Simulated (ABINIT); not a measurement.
# Quasiparticle gap of PbI2 (P-3m1) in ABINIT, part 2 of 3

How does a plane-wave GW calculation on PbI2 (P-3m1) run from the first input to the gap?

ABINIT 10.8.3; PBE and many-body steps on it, plane waves. Known limits of the many-body steps: not at the basis limit; no spin-orbit coupling; coarse k mesh.

So far. Step 2 (Ground state): The gap is direct, at (0.000, 0.000, 0.500).

## Step 3: Bands along the symmetry lines

Level of this step: DFT, PBE, plane waves, norm-conserving pseudopotentials (ABINIT).

Levels along a band path, at the cheap level, show where the edges lie and whether the meshes to come will hold them.

run.abi reads:

```
acell 3*1.0 Angstrom
rprim 
  4.554999999978 0.000000000005 0.000000000000
  -2.277499999993 3.944745714217 0.000000000000
  0.000000000000 0.000000000000 6.977000000000
ntypat 2
znucl 82 53
natom 3
typat 1 2 2
xred 
  0.000000000000 0.000000000000 0.000000000000
  0.333333333333 0.666666666667 0.265000000000
  0.666666666667 0.333333333333 0.735000000000
pp_dirpath "pseudos"
pseudos "Pb.upf, I.upf"
ecut 34
iscf -2
irdden 1
kptopt 0
nkpt 75
kpt 
  0.00000000 0.00000000 0.00000000
  0.06250000 0.00000000 0.00000000
  0.12500000 0.00000000 0.00000000
  0.18750000 0.00000000 0.00000000
  0.25000000 0.00000000 0.00000000
  0.31250000 0.00000000 0.00000000
  0.37500000 0.00000000 0.00000000
  0.43750000 0.00000000 0.00000000
  0.50000000 0.00000000 0.00000000
  0.47916667 0.04166667 0.00000000
  0.45833333 0.08333333 0.00000000
  0.43750000 0.12500000 0.00000000
  0.41666666 0.16666666 0.00000000
  0.39583333 0.20833333 0.00000000
  0.37500000 0.25000000 0.00000000
  0.35416666 0.29166666 0.00000000
  0.33333333 0.33333333 0.00000000
  0.29166666 0.29166666 0.00000000
  0.25000000 0.25000000 0.00000000
  0.20833333 0.20833333 0.00000000
  0.16666666 0.16666666 0.00000000
  0.12500000 0.12500000 0.00000000
  0.08333333 0.08333333 0.00000000
  0.04166667 0.04166667 0.00000000
  0.00000000 0.00000000 0.00000000
  0.00000000 0.00000000 0.06250000
  0.00000000 0.00000000 0.12500000
  0.00000000 0.00000000 0.18750000
  0.00000000 0.00000000 0.25000000
  0.00000000 0.00000000 0.31250000
  0.00000000 0.00000000 0.37500000
  0.00000000 0.00000000 0.43750000
  0.00000000 0.00000000 0.50000000
  0.06250000 0.00000000 0.50000000
  0.12500000 0.00000000 0.50000000
  0.18750000 0.00000000 0.50000000
  0.25000000 0.00000000 0.50000000
  0.31250000 0.00000000 0.50000000
  0.37500000 0.00000000 0.50000000
  0.43750000 0.00000000 0.50000000
  0.50000000 0.00000000 0.50000000
  0.47916667 0.04166667 0.50000000
  0.45833333 0.08333333 0.50000000
  0.43750000 0.12500000 0.50000000
  0.41666666 0.16666666 0.50000000
  0.39583333 0.20833333 0.50000000
  0.37500000 0.25000000 0.50000000
  0.35416666 0.29166666 0.50000000
  0.33333333 0.33333333 0.50000000
  0.29166666 0.29166666 0.50000000
  0.25000000 0.25000000 0.50000000
  0.20833333 0.20833333 0.50000000
  0.16666666 0.16666666 0.50000000
  0.12500000 0.12500000 0.50000000
  0.08333333 0.08333333 0.50000000
  0.04166667 0.04166667 0.50000000
  0.00000000 0.00000000 0.50000000
  0.50000000 0.00000000 0.50000000
  0.50000000 0.00000000 0.43750000
  0.50000000 0.00000000 0.37500000
  0.50000000 0.00000000 0.31250000
  0.50000000 0.00000000 0.25000000
  0.50000000 0.00000000 0.18750000
  0.50000000 0.00000000 0.12500000
  0.50000000 0.00000000 0.06250000
  0.50000000 -0.00000000 0.00000000
  0.33333333 0.33333333 0.50000000
  0.33333333 0.33333333 0.43750000
  0.33333333 0.33333333 0.37500000
  0.33333333 0.33333333 0.31250000
  0.33333333 0.33333333 0.25000000
  0.33333333 0.33333333 0.18750000
  0.33333333 0.33333333 0.12500000
  0.33333333 0.33333333 0.06250000
  0.33333333 0.33333333 0.00000000
istwfk *1
nband 43
nbdbuf 2
tolwfr 1e-08
nstep 40
prtwf 0
prtvol 0
indata_prefix "in"
outdata_prefix "out"
tmpdata_prefix "tmp"
```

Launch:

```sh
$ OMP_NUM_THREADS=1 mpirun -n 4 abinit run.abi > log
```

Numbers of over 12 decimals in the logs are rounded to 6 here.

The log of the run:

```text
.Version 10.8.3 of ABINIT. v10.8.2 released Aug 2026.

 Symmetries : space group P-3 m 1 (#164); Bravais hP (primitive hexag.)
[... echo of the input left out ...]
== DATASET  1 ==================================================================
-   mpi_nproc: 4, omp_nthreads: 1 (-1 if OMP is not activated)

--- !DatasetInfo
iteration_state: {dtset: 1, }
dimensions: {natom: 3, nkpt: 75, mband: 43, nsppol: 1, nspinor: 1, nspden: 1, mpw: 8051, }
cutoff_energies: {ecut:  34.0, pawecutdg:  -1.0, }
electrons: {nelect:   7.20000000E+01, charge:   0.00000000E+00, occopt:   1.00000000E+00, tsmear:   1.00000000E-02, }

 Real(R)+Recip(G) space primitive vectors, cartesian coordinates (Bohr,Bohr^-1):
 R(1)=  8.6077025  0.0000000  0.0000000  G(1)=  0.1161750  0.0670737  0.0000000
 R(2)= -4.3038513  7.4544890  0.0000000  G(2)=  0.0000000  0.1341474  0.0000000
 R(3)=  0.0000000  0.0000000 13.1846192  G(3)=  0.0000000  0.0000000  0.0758460
 Unit cell volume ucvol=  8.4600459E+02 bohr^3
 Angles (23,13,12)=  9.00000000E+01  9.00000000E+01  1.20000000E+02 degrees

 getcut: wavevector=  0.0000  0.0000  0.0000  ngfft=  48  48  72
         ecut(hartree)=     34.000   => boxcut(ratio)=   2.08046

--- Pseudopotential description ------------------------------------------------
- Pb Generated using ONCVPSP code by D. R. Hamann
- 82.00000  22.00000  220131                  znucl, zion, pspdat
12 -101130 3 -1 1692                          pspcod,pspxc,lmax,lloc,mmax
     nproj     2     2     2     1
  pspatm : epsatm=   27.21822286
         --- l  ekb(1:nproj) -->
             0   15.655587    1.914583
             1    7.187683    1.168328
             2    3.424574    0.432546
             3    9.337611
 pspatm: atomic psp has been read  and splines computed

- I Generated using ONCVPSP code by D. R. Hamann
- 53.00000  25.00000  220131                  znucl, zion, pspdat
12 -101130 3 -1 1188                          pspcod,pspxc,lmax,lloc,mmax
     nproj     2     2     2     2
  pspatm : epsatm=   25.72445091
         --- l  ekb(1:nproj) -->
[...]
pspatm: atomic psp has been read  and splines computed

--------------------------------------------------------------------------------

================================================================================
 prteigrs : about to open file out_EIG
 Non-SCF case, kpt    1 (  0.00000  0.00000  0.00000), residuals and eigenvalues=
  8.42E-09  7.67E-09  6.80E-09  2.50E-09  5.55E-09  3.16E-09  7.14E-09  3.06E-09
  5.74E-09  5.17E-09  3.42E-09  6.36E-09  6.52E-09  3.13E-09  4.22E-09  2.12E-09
  3.15E-09  1.76E-09  3.07E-09  6.95E-09  1.49E-09  8.28E-09  6.11E-09  8.71E-09
[...]
-6.2912E+00 -6.2912E+00 -4.9632E+00 -4.3328E+00 -4.3328E+00 -4.3327E+00
 -4.3327E+00 -4.3327E+00 -4.3327E+00 -2.8205E+00 -2.8204E+00 -2.8204E+00
 -1.4620E+00 -1.4620E+00 -1.4620E+00 -1.4610E+00 -1.4610E+00 -1.4605E+00
[...]
4.3991E-01
 Non-SCF case, kpt    3 (  0.12500  0.00000  0.00000), residuals and eigenvalues=
[...]
4.4198E-01
[...]
Non-SCF case, kpt   74 (  0.33333  0.33333  0.06250), residuals and eigenvalues=
[...]
4.8474E-01
 Non-SCF case, kpt   75 (  0.33333  0.33333  0.00000), residuals and eigenvalues=
[...]
5.3294E-02  5.3294E-02  6.0739E-02  8.6482E-02  8.6482E-02  1.2048E-01
  3.0444E-01  3.0444E-01  3.1484E-01  3.8340E-01  4.1121E-01  4.1121E-01
  4.8421E-01

--- !ResultsGS
iteration_state: {dtset: 1, }
comment   : Summary of ground state results
lattice_vectors:
- [  8.6077025,   0.0000000,   0.0000000, ]
- [ -4.3038513,   7.4544890,   0.0000000, ]
- [  0.0000000,   0.0000000,  13.1846192, ]
lattice_lengths: [   8.60770,    8.60770,   13.18462, ]
lattice_angles: [ 90.000,  90.000, 120.000, ] # degrees, (23, 13, 12)
lattice_volume:   8.4600459E+02
convergence: {deltae:  0.000E+00, res2:  0.000E+00, residm:  9.999E-09, diffor:  0.000E+00, }
etotal    :  -8.34905228E+02
entropy   :   0.00000000E+00
fermie    :   1.45798531E-01
cartesian_stress_tensor: null
pressure_GPa: null
xred      :
- [  0.0000E+00,   0.0000E+00,   0.0000E+00, Pb]
- [  3.3333E-01,   6.6667E-01,   2.6500E-01,  I]
- [  6.6667E-01,   3.3333E-01,   7.3500E-01,  I]
cartesian_forces: null
force_length_stats: {min: null, max: null, mean: null, }

 Integrated electronic density in atomic spheres:
 ------------------------------------------------
 Atom  Sphere_radius  Integrated_density
[...]
================================================================================

 ----iterations are completed or convergence reached----

 Mean square residual over all n,k,spin=   49.741E-10; max=  99.993E-10
 reduced coordinates (array xred) for    3 atoms
[...]
cartesian coordinates (angstrom) at end:
    1      0.000000     0.000000     0.000000
    2     -2.67e-12     2.629830     1.848905
    3      2.277500     1.314915     5.128095
 length scales=  1.889726125908  1.889726125908  1.889726125908 bohr
              =  1.000000000000  1.000000000000  1.000000000000 angstroms
 prteigrs : about to open file out_EIG
 Eigenvalues (hartree) for nkpt=  75  k points:
 kpt#   1, nband= 43, wtk=  1.00000, kpt=  0.0000  0.0000  0.0000 (reduced coord)
[...]
kpt#   2, nband= 43, wtk=  1.00000, kpt=  0.0625  0.0000  0.0000 (reduced coord)
[...]
kpt#   3, nband= 43, wtk=  1.00000, kpt=  0.1250  0.0000  0.0000 (reduced coord)
[...]
kpt#  74, nband= 43, wtk=  1.00000, kpt=  0.3333  0.3333  0.0625 (reduced coord)
[...]
0.41194    0.41194    0.48474
 kpt#  75, nband= 43, wtk=  1.00000, kpt=  0.3333  0.3333  0.0000 (reduced coord)
[...]
-0.44567   -0.44567   -0.44558   -0.27394   -0.27394   -0.12938    0.05329    0.05329
   0.06074    0.08648    0.08648    0.12048    0.30444    0.30444    0.31484    0.38340
   0.41121    0.41121    0.48421

== END DATASET(S) ==============================================================
================================================================================

 -outvars: echo values of variables after computation  --------
            nband          43
             nkpt          75
          spgroup         164
 [... the other variables as echoed above ...]

 Calculation completed.
```

Run time: 2.3 min. Hardware: 4 MPI ranks of Arm Neoverse V1, shared host; peak memory 0.69 GiB.

This step gave:

```yaml
gap: 2.233 eV
k_of_the_valence_top: 0, 0, 0.5
k_of_the_conduction_bottom: 0, 0, 0.5
least_direct_gap: 2.233 eV
```

The gap is 2.233 eV, as in the run before at this level.

Electronic bands along the path, in eV, zero at the top of the highest filled band:

```tsv
point	band 33	band 34	band 35	band 36	band 37	band 38	band 39	band 40
Γ	-1.02	-0.93	-0.93	-0.71	2.48	3.38	3.38	6.42
halfway	-1.71	-0.76	-0.73	-0.23	2.85	3.65	3.75	5.90
M	-2.09	-1.56	-0.78	-0.38	2.89	3.72	4.76	5.13
halfway	-2.29	-1.50	-1.30	-0.50	3.61	3.98	4.69	5.60
K	-2.31	-1.61	-1.61	-0.69	4.32	4.32	4.60	6.47
halfway	-1.38	-1.31	-0.73	-0.27	3.35	3.54	3.87	6.18
Γ	-1.02	-0.93	-0.93	-0.71	2.48	3.38	3.38	6.42
halfway	-1.11	-0.82	-0.82	-0.27	2.36	3.28	3.28	6.56
A	-1.16	-0.76	-0.76	0.00	2.23	3.19	3.19	6.47
halfway	-1.54	-1.35	-0.97	-0.44	3.17	3.79	4.03	6.12
L	-1.73	-1.34	-1.14	-0.66	3.25	3.77	4.17	5.85
halfway	-2.20	-0.93	-0.85	-0.39	3.39	3.70	3.99	6.40
H	-2.66	-0.77	-0.77	-0.08	3.39	3.39	4.19	7.10
halfway	-1.77	-1.18	-1.07	-0.21	3.19	3.89	4.07	6.21
A	-1.16	-0.76	-0.76	0.00	2.23	3.19	3.19	6.47
jump to L	-1.73	-1.34	-1.14	-0.66	3.25	3.77	4.17	5.85
halfway	-2.00	-1.13	-0.95	-0.73	3.12	3.94	4.19	5.47
M	-2.09	-1.56	-0.78	-0.38	2.89	3.72	4.76	5.13
jump to H	-2.66	-0.77	-0.77	-0.08	3.39	3.39	4.19	7.10
halfway	-2.51	-1.16	-1.16	-0.37	3.84	3.84	4.40	6.70
K	-2.31	-1.61	-1.61	-0.69	4.32	4.32	4.60	6.47
```

## Step 4: Empty states on the mesh, 3×3×1 mesh, 95 bands

The sums over transitions need many empty states on a uniform mesh; this step solves for them.

run.abi reads:

```
acell 3*1.0 Angstrom
rprim 
  4.554999999978 0.000000000005 0.000000000000
  -2.277499999993 3.944745714217 0.000000000000
  0.000000000000 0.000000000000 6.977000000000
ntypat 2
znucl 82 53
natom 3
typat 1 2 2
xred 
  0.000000000000 0.000000000000 0.000000000000
  0.333333333333 0.666666666667 0.265000000000
  0.666666666667 0.333333333333 0.735000000000
pp_dirpath "pseudos"
pseudos "Pb.upf, I.upf"
ecut 34
ngkpt 3 3 1
nshiftk 1
shiftk 0 0 0
kptopt 1
chksymbreak 0
iscf -2
irdden 1
istwfk *1
nband 95
nbdbuf 8
tolwfr 1e-09
nstep 60
prtvol 0
indata_prefix "in"
outdata_prefix "out"
tmpdata_prefix "tmp"
```

Launch:

```sh
$ OMP_NUM_THREADS=1 mpirun -n 3 abinit run.abi > log
```

The log of the run:

```text
.Version 10.8.3 of ABINIT. v10.8.2 released Aug 2026.

 Symmetries : space group P-3 m 1 (#164); Bravais hP (primitive hexag.)
[... echo of the input left out ...]
== DATASET  1 ==================================================================
-   mpi_nproc: 3, omp_nthreads: 1 (-1 if OMP is not activated)

--- !DatasetInfo
iteration_state: {dtset: 1, }
dimensions: {natom: 3, nkpt: 3, mband: 95, nsppol: 1, nspinor: 1, nspden: 1, mpw: 8051, }
cutoff_energies: {ecut:  34.0, pawecutdg:  -1.0, }
electrons: {nelect:   7.20000000E+01, charge:   0.00000000E+00, occopt:   1.00000000E+00, tsmear:   1.00000000E-02, }

 Real(R)+Recip(G) space primitive vectors, cartesian coordinates (Bohr,Bohr^-1):
 R(1)=  8.6077025  0.0000000  0.0000000  G(1)=  0.1161750  0.0670737  0.0000000
 R(2)= -4.3038513  7.4544890  0.0000000  G(2)=  0.0000000  0.1341474  0.0000000
 R(3)=  0.0000000  0.0000000 13.1846192  G(3)=  0.0000000  0.0000000  0.0758460
 Unit cell volume ucvol=  8.4600459E+02 bohr^3
 Angles (23,13,12)=  9.00000000E+01  9.00000000E+01  1.20000000E+02 degrees

 getcut: wavevector=  0.0000  0.0000  0.0000  ngfft=  48  48  72
         ecut(hartree)=     34.000   => boxcut(ratio)=   2.08046

--- Pseudopotential description ------------------------------------------------
- Pb Generated using ONCVPSP code by D. R. Hamann
- 82.00000  22.00000  220131                  znucl, zion, pspdat
12 -101130 3 -1 1692                          pspcod,pspxc,lmax,lloc,mmax
     nproj     2     2     2     1
  pspatm : epsatm=   27.21822286
         --- l  ekb(1:nproj) -->
             0   15.655587    1.914583
             1    7.187683    1.168328
             2    3.424574    0.432546
             3    9.337611
 pspatm: atomic psp has been read  and splines computed

- I Generated using ONCVPSP code by D. R. Hamann
- 53.00000  25.00000  220131                  znucl, zion, pspdat
12 -101130 3 -1 1188                          pspcod,pspxc,lmax,lloc,mmax
     nproj     2     2     2     2
  pspatm : epsatm=   25.72445091
         --- l  ekb(1:nproj) -->
[...]
pspatm: atomic psp has been read  and splines computed

--------------------------------------------------------------------------------

================================================================================
 prteigrs : about to open file out_EIG
 Non-SCF case, kpt    1 (  0.00000  0.00000  0.00000), residuals and eigenvalues=
  5.03E-10  5.28E-10  3.00E-10  6.55E-10  8.24E-10  3.95E-10  8.09E-10  5.51E-10
  9.70E-10  7.01E-10  6.80E-10  8.03E-10  5.94E-10  1.86E-10  5.72E-10  2.10E-10
  4.76E-10  1.98E-10  6.22E-10  6.62E-10  4.28E-10  7.01E-10  2.18E-10  7.15E-10
[...]
7.55E-09  1.79E-08  1.07E-06  1.31E-06  5.32E-06  6.27E-05  1.09E-04
 -6.2912E+00 -6.2912E+00 -4.9632E+00 -4.3328E+00 -4.3328E+00 -4.3327E+00
 -4.3327E+00 -4.3327E+00 -4.3327E+00 -2.8205E+00 -2.8204E+00 -2.8204E+00
 -1.4620E+00 -1.4620E+00 -1.4620E+00 -1.4610E+00 -1.4610E+00 -1.4605E+00
[...]
1.0475E+00  1.0955E+00  1.0955E+00  1.1182E+00  1.1182E+00  1.1193E+00
  1.1265E+00  1.1374E+00  1.1651E+00  1.1934E+00  1.1934E+00  1.1977E+00
  1.2307E+00  1.2307E+00  1.2585E+00  1.2586E+00  1.2753E+00
 prteigrs : prtvol=0 or 1, do not print more k-points.

--- !ResultsGS
iteration_state: {dtset: 1, }
comment   : Summary of ground state results
lattice_vectors:
- [  8.6077025,   0.0000000,   0.0000000, ]
- [ -4.3038513,   7.4544890,   0.0000000, ]
- [  0.0000000,   0.0000000,  13.1846192, ]
lattice_lengths: [   8.60770,    8.60770,   13.18462, ]
lattice_angles: [ 90.000,  90.000, 120.000, ] # degrees, (23, 13, 12)
lattice_volume:   8.4600459E+02
convergence: {deltae:  0.000E+00, res2:  0.000E+00, residm:  9.961E-10, diffor:  0.000E+00, }
etotal    :  -8.34905228E+02
entropy   :   0.00000000E+00
fermie    :   1.45798531E-01
cartesian_stress_tensor: null
pressure_GPa: null
xred      :
- [  0.0000E+00,   0.0000E+00,   0.0000E+00, Pb]
- [  3.3333E-01,   6.6667E-01,   2.6500E-01,  I]
- [  6.6667E-01,   3.3333E-01,   7.3500E-01,  I]
cartesian_forces: null
force_length_stats: {min: null, max: null, mean: null, }

 Integrated electronic density in atomic spheres:
 ------------------------------------------------
 Atom  Sphere_radius  Integrated_density
[...]
================================================================================

 ----iterations are completed or convergence reached----

 Mean square residual over all n,k,spin=   53.360E-11; max=  99.610E-11
 reduced coordinates (array xred) for    3 atoms
[...]
0.333333333333      0.666666666667      0.265000000000
       0.666666666667      0.333333333333      0.735000000000

 cartesian coordinates (angstrom) at end:
    1      0.000000     0.000000     0.000000
    2     -2.67e-12     2.629830     1.848905
    3      2.277500     1.314915     5.128095
 length scales=  1.889726125908  1.889726125908  1.889726125908 bohr
              =  1.000000000000  1.000000000000  1.000000000000 angstroms
 prteigrs : about to open file out_EIG
 Eigenvalues (hartree) for nkpt=   3  k points:
 kpt#   1, nband= 95, wtk=  0.11111, kpt=  0.0000  0.0000  0.0000 (reduced coord)
[...]
0.99866    0.99866    1.00219    1.03395    1.03840    1.04749    1.04749    1.09550
   1.09550    1.11823    1.11823    1.11928    1.12645    1.13738    1.16506    1.19339
   1.19339    1.19768    1.23074    1.23074    1.25846    1.25862    1.27532
 prteigrs : prtvol=0 or 1, do not print more k-points.

== END DATASET(S) ==============================================================
================================================================================

 -outvars: echo values of variables after computation  --------
            nband          95
             nkpt           3
          spgroup         164
 [... the other variables as echoed above ...]

 Calculation completed.
```

It took 29 s on 3 MPI ranks; peak memory 0.28 GiB; 86 s of CPU time.

This step gave:

```yaml
gap: 2.796 eV
k_of_the_valence_top: 0.3333, 0, 0
k_of_the_conduction_bottom: 0, 0, 0
least_direct_gap: 3.191 eV
k_points_computed: 3
lowest_point_of_the_top_converged_band_above_the_valence_top: 27.18 eV
```

On this mesh the gap is 2.796 eV. The earlier step found 2.233 eV, so this mesh misses an edge.

[end of part 2 of 3]

[Paths, hosts, dates, memory and timing lines, banners, echoed tables and standing remarks are left out of the program output.]

[Logs are printed without paths, hosts, clocks, repeated set-up lines and the standing remarks that a program may print on its own settings, such as how far it seeks lower states.]

[Runs of the session that timed out or met a known fault of the program may be left out.]

[Hosts, paths, dates, database ids (printed as entryN), source tags and the programs' standing remarks are cut or masked in the printed files.]

[G0W0 gaps are taken among the corrected bands and points alone; a level outside them can change the order at an edge.]

[Where the unnamed code stands beside ABINIT at settings called matched, ABINIT's density can come from a denser mesh and the files from another edition; pairs whose starting gaps differed by over 0.03 eV were left out, so agreement reads better than it is.]
